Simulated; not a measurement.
**Charge state +2 of B_Li in LiF (Fm-3m)**

Wanted: the geometry of B_Li at charge +2 in LiF (Fm-3m), and the states that it brings. We take a cell of 54 host atoms with 1 Li taken out and 1 B put in.

Program: an electronic-structure code. Level of theory: plane-wave PAW DFT, PBEsol; relaxation and single points of a defect supercell at fixed charge in a uniform background. Results are calculated unless marked as measured.

### 1. Set-up

The cell holds 54 atoms: 26 Li, 27 F and 1 B. Cell: a = 8.499 Å, b = 8.499 Å, c = 8.499 Å, α = 60.0°, β = 60.0°, γ = 60.0°. It derives from LiF (space group Fm-3m). Nearest the centre at fractional (0.667, 0.667, 0.333): B51 at 0.00 Å, F28 at 2.00 Å, F34 at 2.00 Å, F32 at 2.00 Å, F44 at 2.00 Å, F46 at 2.00 Å, F50 at 2.00 Å, Li13 at 2.83 Å. The cell carries charge +2.

Structure file:

```xyz
54
Lattice="0.0000 6.0099 6.0099 6.0099 0.0000 6.0099 6.0099 6.0099 0.0000" Properties=species:S:1:pos:R:3 pbc="T T T"
Li    0.0000    0.0000    0.0000
F     2.0033    2.0033    2.0033
Li    2.0033    2.0033    0.0000
F     4.0066    4.0066    2.0033
Li    4.0066    4.0066    0.0000
F     6.0099    6.0099    2.0033
Li    2.0033    0.0000    2.0033
F     4.0066    2.0033    4.0066
Li    4.0066    2.0033    2.0033
F     6.0099    4.0066    4.0066
Li    6.0099    4.0066    2.0033
F     8.0132    6.0099    4.0066
Li    4.0066    0.0000    4.0066
F     6.0099    2.0033    6.0099
Li    6.0099    2.0033    4.0066
F     8.0132    4.0066    6.0099
Li    8.0132    4.0066    4.0066
F    10.0165    6.0099    6.0099
Li    0.0000    2.0033    2.0033
F     2.0033    4.0066    4.0066
Li    2.0033    4.0066    2.0033
F     4.0066    6.0099    4.0066
Li    4.0066    6.0099    2.0033
F     6.0099    8.0132    4.0066
Li    2.0033    2.0033    4.0066
F     4.0066    4.0066    6.0099
Li    4.0066    4.0066    4.0066
F     6.0099    6.0099    6.0099
Li    6.0099    6.0099    4.0066
F     8.0132    8.0132    6.0099
Li    4.0066    2.0033    6.0099
F     6.0099    4.0066    8.0132
Li    6.0099    4.0066    6.0099
F     8.0132    6.0099    8.0132
Li    8.0132    6.0099    6.0099
F    10.0165    8.0132    8.0132
Li    0.0000    4.0066    4.0066
F     2.0033    6.0099    6.0099
Li    2.0033    6.0099    4.0066
F     4.0066    8.0132    6.0099
Li    4.0066    8.0132    4.0066
F     6.0099   10.0165    6.0099
Li    2.0033    4.0066    6.0099
F     4.0066    6.0099    8.0132
Li    4.0066    6.0099    6.0099
F     6.0099    8.0132    8.0132
Li    6.0099    8.0132    6.0099
F     8.0132   10.0165    8.0132
Li    4.0066    4.0066    8.0132
F     6.0099    6.0099   10.0165
B     6.0099    6.0099    8.0132
F     8.0132    8.0132   10.0165
Li    8.0132    8.0132    8.0132
F    10.0165   10.0165   10.0165
```

Screening for the image-charge correction: ε∞ = 2.09, ε0 = 9.46, from a response run on this crystal (DFPT, PBEsol) at that run's own cell.

The cell's shortest repeat is 8.5 Å.

### 2. Relaxing the atoms, PBEsol

Random displacements of about 0.05 Å break the site symmetry at the start, so that the relaxation can reach a distorted minimum if there is one. Forces are taken at one point at (¼, ¼, ¼). The cell holds 2 electrons fewer than the neutral one, with a uniform background that keeps it neutral on the whole.

Input file qp2.relax/input.yaml:

```yaml
crystal:
  lattice:
    - [0.0, 2.00329385, 2.00329385]
    - [2.00329385, 0.0, 2.00329385]
    - [2.00329385, 2.00329385, 0.0]
  atoms:
    - { symbol: Li, position: [0.0, 0.0, 0.0] }
    - { symbol: F, position: [0.5, 0.5, 0.5] }
  supercell: [3, 3, 3]
  defects: [{ substitution: { at: 50, symbol: B } }]
total_charge: 2
basis:
  ecutwfc: 420
  xc_grid: 2
hamiltonian:
  xc: pbesol
  pseudopotentials: { kind: paw, paw: { folder: soft_1 }, xc_functional: pbe }
kpoints:
  mp_grid: { grid: [1, 1, 1], shift: [0.25, 0.25, 0.25] }
scf:
  occupations: { method: fixed }
  max_iter: 60
output:
  forces: true
  charged_corrections: { epsilon: 2.09, static_epsilon: 9.46 }
relax:
  f_tol: 0.02
  max_steps: 80
  random_displacement: { amplitude: 0.05, seed: 3804 }
checkpoint:
  write: "../qp2.relax.run"
  compress: false
  write_wavefunctions: true
  write_every: 100000
```

On the command line:

```sh
$ dft run input.yaml --threads 4 --pin off --max-ram 7536MiB --backend cpu --events-out ev --progress --plain --runs-dir out
```

Numbers of over 12 decimals in the logs are rounded to 6 here.

Output:

```text
[... repeated set-up lines and file paths are left out, and long positions are rounded to six places ...]
Engine: dft, aarch64-unknown-linux-gnu
Pseudopotentials: kind: paw
Pseudopotential: Li, paw, valence charge 3, recommended cutoff 420 eV (normal), soft_1/Li.paw
Pseudopotential: F, paw, valence charge 7, recommended cutoff 420 eV (normal), soft_1/F.paw
Pseudopotential: B, paw, valence charge 3, recommended cutoff 420 eV (normal), soft_1/B.paw
Functional definition: PBEsol
  exchange = pbesol_x
  correlation = pbesol_c
Crystal: 54 atoms, lattice volume = 434.138 Å³
Basis set: ecut = 420 eV, 8441 PW (Γ), exchange–correlation on 120×120×120 points (8 copies of the dense FFT grid, shifted against one another)
Bands: 188, of which v1, the nominal top of the filled ones, is band 134 counted from 1 (133 counted from 0)
Symmetry: 1 space group operations
k-points: 1
Non-local potential: Li, projectors of the file, l = 0: 3, l = 1: 2, l = 2: 1
Non-local potential: F, projectors of the file, l = 0: 2, l = 1: 2, l = 2: 1
Non-local potential: B, projectors of the file, l = 0: 2, l = 1: 2, l = 2: 1
PAW form: soft (Blöchl's): semilocal exchange-correlation on the pseudo side does not see the compensation charge
PAW frozen core: F, regenerated for the run's functional, and the local potential with it (the file was generated under x = pbe(κ = 0.804, μ = 0.219515), c = pbe(β = 0.066725))
PAW frozen core: B, regenerated for the run's functional, and the local potential with it (the file was generated under x = pbe(κ = 0.804, μ = 0.219515), c = pbe(β = 0.066725))
PAW one-centre angular grid: Li, 110 points (default); XC on 64 Gauss nodes
PAW one-centre angular grid: F, 110 points (default); XC on 64 Gauss nodes
PAW one-centre angular grid: B, 110 points (default); XC on 64 Gauss nodes
Initial density: superposition of atomic densities (chi_scale 0.1, normalization cell, long waves kept (reshape's long-wave potential 0.08 eV rms))
Initial wavefunctions: pseudopotential atomic-orbital guess
Functional: x = pbesol(κ = 0.804, μ = 0.123457), c = pbesol(β = 0.046)
SCF iter   1: F=—  HF=-27129.228724 eV  |F-HF|=—  |Δ(HF+E_count)|=         —  Δρ=6.74e-2  dr2=2.27e1  ethr=3.10e-3  ⟨swp⟩=5.0  Hψ=568  notcnv=0  defer=49
preconditioner: auto → Resta (q_TF=auto, 2.518 Å⁻¹)  ε∞=2.8  [insulator: Δε(μ)=5.959 eV  Ē_g=19.538 eV  n_scr=112 (ndim 8)  ℏωp=26.2 eV  f_vac=0.000  ε∞_Penn≈2.8]
SCF iter   2: F=—  HF=-27126.729164 eV  |F-HF|=—  |Δ(HF+E_count)|=    2.50e0  Δρ=3.76e-2  dr2=5.97e0  ethr=3.10e-3  ⟨swp⟩=3.0  Hψ=284  notcnv=0  defer=51
SCF iter   3: F=—  HF=-27126.246776 eV  |F-HF|=—  |Δ(HF+E_count)|=   4.82e-1  Δρ=1.24e-2  dr2=6.31e-1  ethr=2.23e-3  ⟨swp⟩=3.0  Hψ=282  notcnv=0  defer=52
SCF iter   4: F=—  HF=-27126.175708 eV  |F-HF|=—  |Δ(HF+E_count)|=   7.11e-2  Δρ=9.53e-3  dr2=2.62e-1  ethr=2.35e-4  ⟨swp⟩=3.0  Hψ=310  notcnv=0  defer=52
SCF iter   5: F=—  HF=-27126.132113 eV  |F-HF|=—  |Δ(HF+E_count)|=   4.36e-2  Δρ=4.19e-3  dr2=5.18e-2  ethr=9.78e-5  ⟨swp⟩=2.0  Hψ=306  notcnv=0  defer=52
SCF iter   6: F=—  HF=-27126.123793 eV  |F-HF|=—  |Δ(HF+E_count)|=   8.32e-3  Δρ=1.75e-3  dr2=8.84e-3  ethr=1.93e-5  ⟨swp⟩=3.0  Hψ=249  notcnv=0  defer=52
SCF iter   7: F=—  HF=-27126.122423 eV  |F-HF|=—  |Δ(HF+E_count)|=   1.37e-3  Δρ=1.96e-4  dr2=1.21e-4  ethr=3.30e-6  ⟨swp⟩=2.0  Hψ=248  notcnv=0  defer=52
SCF iter   8: F=—  HF=-27126.122435 eV  |F-HF|=—  |Δ(HF+E_count)|=   1.17e-5  Δρ=9.74e-5  dr2=2.71e-5  ethr=4.51e-8  ⟨swp⟩=2.0  Hψ=246  notcnv=0  defer=52
SCF iter   9: F=-27126.122434 eV  HF=-27126.122434 eV  |F-HF|=1.04e-7  |Δ(HF+E_count)|=   4.12e-7  Δρ=2.08e-5  dr2=1.46e-6  ethr=3.73e-9  ⟨swp⟩=3.0  Hψ=448  notcnv=0
SCF 1 converged in 9 iterations: F = -27126.122434 eV  dr2 = 1.46e-6
  greatest PAW one-centre occupation: 1.000 electrons in one spin orbital (limit 2), on the Li atom at site 38 (counted from 0), in its partial waves of l = 0
relax step   1: F+E_penalty+E_count = -27126.12243430 eV  Δ(F+E_penalty+E_count) = +0.000e0 eV  max|allowed force component| = 3.865e0 eV/Å  Δτ_max = 0.0000 Å  (9 SCF iters, dr2 threshold 1.00e-5 eV, accepted)
[... the SCF cycles and remarks between the steps are left out from here to the last step ...]
relax step   2: F+E_penalty+E_count = -27130.03302420 eV  Δ(F+E_penalty+E_count) = -3.911e0 eV  max|allowed force component| = 2.890e0 eV/Å  Δτ_max = 0.1981 Å  (6 SCF iters, dr2 threshold 1.00e-4 eV, accepted)
relax step   3: F+E_penalty+E_count = -27132.19130479 eV  Δ(F+E_penalty+E_count) = -2.158e0 eV  max|allowed force component| = 5.175e-1 eV/Å  Δτ_max = 0.1951 Å  (6 SCF iters, dr2 threshold 1.00e-4 eV, accepted)
relax step   4: F+E_penalty+E_count = -27132.45884405 eV  Δ(F+E_penalty+E_count) = -2.675e-1 eV  max|allowed force component| = 6.659e-1 eV/Å  Δτ_max = 0.1596 Å  (7 SCF iters, dr2 threshold 1.67e-5 eV, accepted)
relax step   5: F+E_penalty+E_count = -27132.58677833 eV  Δ(F+E_penalty+E_count) = -1.279e-1 eV  max|allowed force component| = 6.801e-1 eV/Å  Δτ_max = 0.2000 Å  (6 SCF iters, dr2 threshold 2.77e-5 eV, accepted)
relax step   6: F+E_penalty+E_count = -27132.66853376 eV  Δ(F+E_penalty+E_count) = -8.176e-2 eV  max|allowed force component| = 3.472e-1 eV/Å  Δτ_max = 0.2000 Å  (6 SCF iters, dr2 threshold 1.00e-4 eV, accepted)
relax step   7: F+E_penalty+E_count = -27132.80084511 eV  Δ(F+E_penalty+E_count) = -1.323e-1 eV  max|allowed force component| = 1.465e0 eV/Å  Δτ_max = 0.1967 Å  (6 SCF iters, dr2 threshold 3.14e-5 eV, accepted)
relax step   8: F+E_penalty+E_count = -27133.22434882 eV  Δ(F+E_penalty+E_count) = -4.235e-1 eV  max|allowed force component| = 1.224e0 eV/Å  Δτ_max = 0.2000 Å  (6 SCF iters, dr2 threshold 1.00e-4 eV, accepted)
relax step   9: F+E_penalty+E_count = -27133.44007004 eV  Δ(F+E_penalty+E_count) = -2.157e-1 eV  max|allowed force component| = 9.844e-2 eV/Å  Δτ_max = 0.1802 Å  (6 SCF iters, dr2 threshold 1.00e-4 eV, accepted)
relax step  10: F+E_penalty+E_count = -27133.44139680 eV  Δ(F+E_penalty+E_count) = -1.327e-3 eV  max|allowed force component| = 4.225e-3 eV/Å  Δτ_max = 0.0118 Å  (5 SCF iters, dr2 threshold 6.06e-7 eV, accepted)
iter 1 solved again at ethr=4.82e-11 eV; its pass at ethr=3.10e-3 eV (dr2=1.29e-7 eV) is discarded
SCF iter   1: F=—  HF=-27133.441569 eV  |F-HF|=—  |Δ(HF+E_count)|=         —  Δρ=7.04e-6  dr2=1.30e-7  ethr=4.82e-11  ⟨swp⟩=1.0  Hψ=438  notcnv=0  defer=45
SCF iter   2: F=—  HF=-27133.441397 eV  |F-HF|=—  |Δ(HF+E_count)|=   1.72e-4  Δρ=2.97e-6  dr2=3.01e-8  ethr=3.73e-11  ⟨swp⟩=2.0  Hψ=540  notcnv=0
SCF iter   3: F=-27133.441397 eV  HF=-27133.441397 eV  |F-HF|=8.04e-9  |Δ(HF+E_count)|=   1.72e-8  Δρ=1.60e-6  dr2=1.08e-8  ethr=1.12e-11  ⟨swp⟩=2.0  Hψ=508  notcnv=0
SCF 11 converged in 3 iterations: F = -27133.441397 eV  dr2 = 1.08e-8
relax step  11: F+E_penalty+E_count = -27133.44139685 eV  Δ(F+E_penalty+E_count) = -4.658e-8 eV  max|allowed force component| = 4.280e-3 eV/Å  Δτ_max = 0.0000 Å  (3 SCF iters, accepted)
NSCF: frozen V_eff on 1 k-points
the band table was solved once a step of the walk had ended and its energy, with any forces and stress, was formed, with the checks that follow a solve (891 applications of the Hamiltonian). They found nothing against the state; [...]
SCF converged after 3 iterations
Free energy (F): -27133.441397 eV
Harris-Foulkes:  -27133.441397 eV  (|F-HF|=8.04e-9)
Internal energy: -27133.441397 eV  (E = F + TS)
E sigma→0 (E₀):  -27133.441397 eV
Fermi energy:    1.332605 eV
--- Per-component energies (eV) ---
  E_band       = -3094.845473
  E_kinetic    = 5840.058436
  E_local      = -17839.274788  (includes V_loc(G=0)·N_el)
  E_nonlocal   = 1865.053109
  E_hartree    = 6218.597126
  E_xc         = -2324.621803
  E_vxc        = -2999.150190  (∫ρ·V_xc dr)
  E_paw        = -6016.256052  (= ΣΔE_a)
  E_vpaw       = -2398.752346  (= ΣTr[D̂ρ^β])
  E_aug_tail   = 0.026010  (compensation charges beyond the density's cutoff)
  E_ewald      = -14878.184097
  E_core_change = 1.160663  (= ΣΔE_core)
  E_smearing   = -0.000000  (= −TS)
  E_closure    = -0.000000  (closes the sum)
  E_deformation_potential = 31.436938  (in the stress; not in F)
  Σ components = -27133.441397   (vs F -27133.441397, Δ=0.00e0)
--- Forces (eV/Å), atoms counted from 1 ---
  atom   1  Li     0.00046171    -0.00006158     0.00021814
  atom   2  F     -0.00096895     0.00096310    -0.00009456
  [... 25 atoms left out ...]
  atom  28  F      0.00011488    -0.00267055     0.00096657
  [... 3 atoms left out ...]
  atom  32  F     -0.00009695    -0.00076505    -0.00427915
  [... 1 atom left out ...]
  atom  34  F     -0.00115643    -0.00210011    -0.00172537
  atom  35  Li     0.00078714     0.00084516     0.00048213
  [... 8 atoms left out ...]
  atom  44  F     -0.00196710     0.00287439     0.00249112
  [... 1 atom left out ...]
  atom  46  F     -0.00028733    -0.00111557    -0.00225457
  atom  47  Li    -0.00065543     0.00140727     0.00003534
  [... 2 atoms left out ...]
  atom  50  F     -0.00010317    -0.00220889    -0.00074323
  atom  51  B     -0.00223241     0.00060981    -0.00118634
  [... 1 atom left out ...]
  atom  53  Li     0.00112652     0.00199227    -0.00133244
  [... 1 atom left out ...]
  max |Σ_I F_I| component: 4.29e-5 eV/Å
--- Charged-cell corrections in eV (Makov–Payne, q = +2.000 e, ε = 9.460) ---
  F (periodic)     = -27133.441397  (uncorrected; the corrections below are reported, never added to it)
  E_corr1          = +1.161237  (monopole, q²α_M/2εL)
  F Makov-Payne    = -27132.280159  (F + E_corr1; no measured alignment; for a localised charge, not one spread in a band: unchecked)
  no potential alignment in this run, which stands beside a crystal: run the host's input off dft write-host-input, and read the two finished runs by dft place-levels (neither reads a slab, a wire or a sheet, whose cell leaves a vacuum)
--- Band table (eV) ---
  k-point 0: bands = ["-39.1287", "-39.1257", "-39.1220", "-39.1210", [... 180 left out ...] "18.2163", "18.2773", "18.2919", "18.5570"]
--- Relaxed structure (11 steps of the walk, 11 accepted, 0 SCFs on fresh bases) ---
  F+E_penalty+E_count = -27133.44139685 eV   max|allowed force component| = 4.280e-3 eV/Å
  atoms:
    - { symbol: Li, position: [0.005818, 0.003028, -0.002776] }
    - { symbol: F, position: [0.161696, 0.172146, 0.166498] }
    [... 25 atoms left out ...]
    - { symbol: F, position: [0.500151, 0.527234, 0.472277] }
    [... 3 atoms left out ...]
    - { symbol: F, position: [0.500231, 0.804437, 0.195103] }
    [... 1 atom left out ...]
    - { symbol: F, position: [0.567450, 0.769627, 0.437622] }
    - { symbol: Li, position: [0.309756, 0.660948, 0.692795] }
    [... 8 atoms left out ...]
    - { symbol: F, position: [0.775342, 0.562771, 0.230720] }
    [... 1 atom left out ...]
    - { symbol: F, position: [0.849975, 0.480098, 0.520586] }
    - { symbol: Li, position: [0.683224, 0.322067, 0.678328] }
    [... 2 atoms left out ...]
    - { symbol: F, position: [0.849947, 0.852615, 0.148076] }
    - { symbol: B, position: [0.596165, 0.666021, 0.333933] }
    [... 1 atom left out ...]
    - { symbol: Li, position: [0.686849, 0.647508, 0.669148] }
    [... 1 atom left out ...]
```

Run time: 31 s. Hardware: 4 threads of Arm Neoverse V2, shared host; peak memory 0.85 GiB; 1.9 min of CPU time.

Relaxation path:

```
step  energy less that of the first step (eV)  largest force component (eV/Å)
   1                                   0.0000                          3.8654
   2                                  -3.9106                          2.8902
   3                                  -6.0689                          0.5175
   4                                  -6.3364                          0.6659
   5                                  -6.4643                          0.6801
   6                                  -6.5461                          0.3472
   7                                  -6.6784                          1.4653
   8                                  -7.1019                          1.2240
   9                                  -7.3176                          0.0984
  10                                  -7.3190                          0.0042
  11                                  -7.3190                          0.0043
```

The atoms that moved most (Å, from the sites as typed, ahead of the random displacement, the mean shift of all atoms taken out):

```
atom      dx      dy      dz  length
 F44   0.761   0.035   0.035   0.762
 F34  -0.759   0.029   0.028   0.760
 B51  -0.002  -0.422  -0.422   0.597
Li33  -0.003  -0.226  -0.226   0.320
 F28  -0.004  -0.168   0.170   0.239
 F32  -0.004   0.170  -0.166   0.238
 F46   0.003   0.222  -0.014   0.222
 F50   0.003  -0.014   0.222   0.222
```

The largest force component ends at 0.0043 eV/Å, within the tolerance of 0.02 eV/Å. The energy fell by 7.32 eV, counted from the randomly displaced start.

Neighbours of B51 at the end:

```
atom  distance (Å)
 F44         1.399
 F34         1.399
 F32         1.434
 F28         1.434
Li33         2.557
 F50         2.678
 F46         2.678
Li49         2.788
Li45         2.788
Li35         2.789
Li21         2.789
```

Among the atoms that came to bonding distance: F28–B51 1.43 Å (from 2.00); F32–B51 1.43 Å (from 2.00); F34–B51 1.40 Å (from 2.00).

(Continued in part 2 of 2.)

[Logs are printed without paths, hosts, clocks, repeated set-up lines and the standing remarks that a program may print on its own settings, such as how far it seeks lower states.]

[Hosts, paths, dates, database ids (printed as entryN), source tags and the programs' standing remarks are cut or masked in the printed files.]

[A defect's name tells the site on which it was built; relaxed atoms can leave that site.]

[For some hosts the program warned that the k-mesh of the response run may be too coarse for force constants and the static dielectric constant; such warnings are not shown here.]
